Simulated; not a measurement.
# Deformation potentials and stress shift of the E2g Raman line in HfB₂

## Problem

Raman microscopy can map residual stress in a crystalline HfB₂ film if the shift of a line per unit stress is known. The E2g mode, in which the boron atoms of each honeycomb layer move against one another in the plane, is the natural candidate. Two series of computed cells are available. In the biaxial series the crystal is strained equally along both in-plane directions and is free of stress along c. In the uniaxial series it is strained along c and is free of stress in the plane. A further run, under hydrostatic tension, is withheld as a test.

The starting structure came from the Crystallography Open Database and was relaxed with PBEsol. All frequencies are computed harmonic values at the static volume of that functional.

| quantity | symbol | value | unit | origin |
| --- | --- | --- | --- | --- |
| frequency at rest | $\omega_0$ | 820.70 | cm⁻¹ | computed [1] |
| pressure of the withheld run | $P^*$ | −9.473 | GPa | computed [1] |
| its strain along a | $\varepsilon_{xx}^*$ | 1.199 | % | computed [1] |
| its strain along c | $\varepsilon_{zz}^*$ | 1.546 | % | computed [1] |
| nominal setting of that run (volume ratio) | $x^*$ | 1.04 | – | imposed in the run |
| shift read from a spectrum | $\Delta\omega$ | −3 | cm⁻¹ | chosen condition |

[1] Computed: unnamed code, plane waves and PAW, PBEsol, linear response at the zone centre, on cells relaxed at the same level.

In the next table, σ is the in-plane stress for the biaxial rows and the stress along c for the uniaxial rows.

Rows at ±1 % on the two paths (computed: unnamed code, plane waves and PAW, PBEsol, linear response at the zone centre, on cells relaxed at the same level):

| path | ε_xx (%) | ε_zz (%) | σ (GPa, tension +) | ω (cm⁻¹) |
| --- | --- | --- | --- | --- |
| biaxial | −1.000 | 0.557 | −6.406 | 858.15 |
| biaxial | 1.000 | −0.553 | 5.923 | 777.39 |
| uniaxial | 0.193 | −1.000 | −4.257 | 808.67 |
| uniaxial | −0.182 | 1.000 | 4.124 | 828.32 |

1. Find the two deformation potentials of the mode.
2. Find the shift per GPa of in-plane stress in a c-plane film, and the stress and strain behind a shift of −3 cm⁻¹.
3. Predict the frequency in the withheld hydrostatic run and the shift per GPa of pressure.
4. Judge how far the agreement with that run supports the linear law.

## Solution

### Why two potentials suffice

To first order, strain adds to the dynamical matrix a term linear in the strain components. Within the E2g doublet this term is a 2×2 matrix. Hexagonal symmetry makes the parts due to $\varepsilon_{xx}+\varepsilon_{yy}$ and $\varepsilon_{zz}$ multiples of the unit matrix, so they move the doublet without splitting it:

$$\Delta\omega=a\,(\varepsilon_{xx}+\varepsilon_{yy})+b\,\varepsilon_{zz}$$

Unequal in-plane strains or in-plane shear would split the line and require a third potential. Symmetry fixes all atomic positions in this structure, so no internal relaxation is hidden in $a$ and $b$.

### The two potentials

Differences between the rows at +1 % and −1 % remove the terms quadratic in strain, and also the rest frequency. With $\varepsilon_{xx}=\varepsilon_{yy}$, the biaxial path gives

$$X_1=\frac{2\,[1.000-(-1.000)]}{100}=0.04000$$

$$Z_1=\frac{-0.553-0.557}{100}=-0.01110$$

$$\Delta_1=777.39-858.15=-80.76\ \text{cm}^{-1}$$

and the uniaxial path gives

$$X_2=\frac{2\,(-0.182-0.193)}{100}=-0.007500$$

$$Z_2=\frac{1.000-(-1.000)}{100}=0.02000$$

$$\Delta_2=828.32-808.67=19.65\ \text{cm}^{-1}$$

The determinant of the two equations is

$$\det=X_1Z_2-X_2Z_1=0.04000\times0.02000-(-0.007500)(-0.01110)=7.168\times10^{-4}$$

Cramer's rule then yields

$$a=\frac{\Delta_1Z_2-\Delta_2Z_1}{\det}=\frac{(-80.76)(0.02000)-(19.65)(-0.01110)}{7.168\times10^{-4}}=-1949\ \text{cm}^{-1}$$

$$b=\frac{X_1\Delta_2-X_2\Delta_1}{\det}=\frac{(0.04000)(19.65)-(-0.007500)(-80.76)}{7.168\times10^{-4}}=251.5\ \text{cm}^{-1}$$

The large negative $a$ reflects the stretching of the boron–boron bonds. The value of $b$ is much less secure, because about three quarters of $\Delta_2$ comes from the lateral contraction and only the remainder from strain along c. An error of 1 cm⁻¹ in $\Delta_2$ changes $b$ by about 56 cm⁻¹, or roughly a fifth.

### Stress in a c-plane film

A film with equal in-plane stresses and a free surface follows the biaxial path, so its coefficient needs neither potential separately:

$$k_\sigma=\frac{-80.76}{5.923-(-6.406)}=-6.55\ \text{cm}^{-1}/\text{GPa}$$

Tension lowers the line. The in-plane expansion and the contraction along c both act in this direction. For $\Delta\omega=-3$ cm⁻¹,

$$\sigma=\frac{-3.000}{-6.55}=0.458\ \text{GPa}$$

$$\varepsilon_{xx}=\frac{(-3.000)\,[1.000-(-1.000)]}{-80.76}=0.0743\ \%$$

A reading error of 1 cm⁻¹ amounts to about 0.15 GPa. The shift must be taken from a measured stress-free sample at the same temperature, not from the computed $\omega_0$.

### Hydrostatic stress

For the strains of the withheld run,

$$\Delta\omega^*=\frac{2(-1949)(1.199)+(251.5)(1.546)}{100}=-42.8\ \text{cm}^{-1}$$

The in-plane part is about −47 cm⁻¹ and the part along c about +4 cm⁻¹. The predicted frequency is $820.70-42.8=777.9$ cm⁻¹. Dividing the shift by the pressure gives

$$k_P=\frac{-42.8}{-9.473}=4.52\ \text{cm}^{-1}/\text{GPa}$$

This is an average over a wide range of tension, in which the crystal becomes softer. The slope at rest follows from adding equal biaxial and uniaxial stresses. The uniaxial rows give about +2.3 cm⁻¹ per GPa of tension, which together with $k_\sigma$ makes about −4.2. Moderate pressure therefore raises the line by about 4.2 cm⁻¹ per GPa.

| step | symbol | value | unit |
| --- | --- | --- | --- |
| change of ε_xx + ε_yy on the biaxial path | $X_1$ | 0.04000 | – |
| change of ε_zz on it | $Z_1$ | −0.01110 | – |
| change of ε_xx + ε_yy on the uniaxial path | $X_2$ | −0.007500 | – |
| change of ε_zz on it | $Z_2$ | 0.02000 | – |
| change on the biaxial path | $\Delta_1$ | −80.76 | cm⁻¹ |
| change on the uniaxial path | $\Delta_2$ | 19.65 | cm⁻¹ |
| determinant | $\det$ | 7.168×10⁻⁴ | – |
| potential a, for strain in the plane | $a$ | −1949 | cm⁻¹ |
| potential b, for strain along c | $b$ | 251.5 | cm⁻¹ |
| predicted shift | $\Delta\omega^*$ | −42.8 | cm⁻¹ |
| shift for each GPa of in-plane stress in a c-plane film | $k_\sigma$ | −6.55 | cm⁻¹/GPa |
| shift for each GPa of pressure, from the prediction | $k_P$ | 4.52 | cm⁻¹/GPa |
| in-plane stress that it stands for, tension positive | $\sigma$ | 0.458 | GPa |
| and the in-plane strain | $\varepsilon_{xx}$ | 0.0743 | % |

| quantity | estimate | reference | unit | estimate less reference |
| --- | --- | --- | --- | --- |
| shift under hydrostatic stress | −42.8 | −42.2 (a) | cm⁻¹ | −0.60 (−1.4 %) |

(a) Full calculation of the withheld run, as in [1].

### What the agreement is worth

The reference is a full linear-response calculation at the same level. It tests the linear, two-potential form and not PBEsol. The miss of −0.60 cm⁻¹ is small, but the rows at ±1 % show that it does not prove the law for every strain.

Measured from $\omega_0$, the biaxial shifts are about +37 and −43 cm⁻¹, and the uniaxial ones about −12 and +8 cm⁻¹. The midpoints of the two pairs thus lie about 3 and 2 cm⁻¹ below $\omega_0$. This is not an offset of the rest run: in the full calculations the gap grows with strain on both paths, while the hydrostatic series passes smoothly through $\omega_0$. Nor is it ordinary curvature, for which the gap would grow as the square of the strain: it grows roughly in proportion to the strain, as it does when the slope changes near the rest state. On both paths the line moves faster on the side where the ratio c/a falls, which is in-plane tension on one and compression along c on the other.

The withheld run hardly tests this unevenness, because hydrostatic tension raises c/a by only about 0.3 %, against changes of more than 1 % in each row of the two paths. Taking differences between +1 % and −1 % matters all the same. Potentials from the two tension rows alone, measured from $\omega_0$, would predict a shift of about −53 cm⁻¹, and those from the two compression rows about −33 cm⁻¹.

The agreement therefore supports the averaged potentials for strain that nearly keeps the shape of the cell. It does not show that the law is equally good for a film, where c/a changes. There the compression and tension halves of the biaxial path give about −5.8 and −7.3 cm⁻¹ per GPa, so $k_\sigma$ is a mean, and the stress behind a shift of −3 cm⁻¹ is uncertain by about a tenth from this cause alone.

For a film, the computed $k_\sigma$ still needs calibration against a known stress, since errors of the functional in stiffness and in mode shift pass directly into it.

### The next calculation

HfB₂ is a metal, and its zone-centre frequencies depend on the k mesh and the smearing. The rest run and the rows at ±1 % should therefore be repeated with a denser mesh and a smaller smearing width, and rows at smaller strains should be added. If the slopes in tension and compression still differ close to zero strain once the results no longer change with mesh and smearing, the difference belongs to the crystal, and a film needs a separate coefficient for each sign of stress. If the two slopes meet there, one coefficient will do for small stresses.

Wall times in the study that this comes from, which may hold more runs than are used here (PBEsol, HfB2, 3 atoms, k-mesh 15×15×12, cutoff 420 eV), all on 4 threads of Arm Neoverse V1, shared host:

| run | runs | wall time |
| --- | --- | --- |
| cell relaxation | 29 | 6.7 to 20 s each |
| DFPT phonons | 27 | 32 to 41 s each |
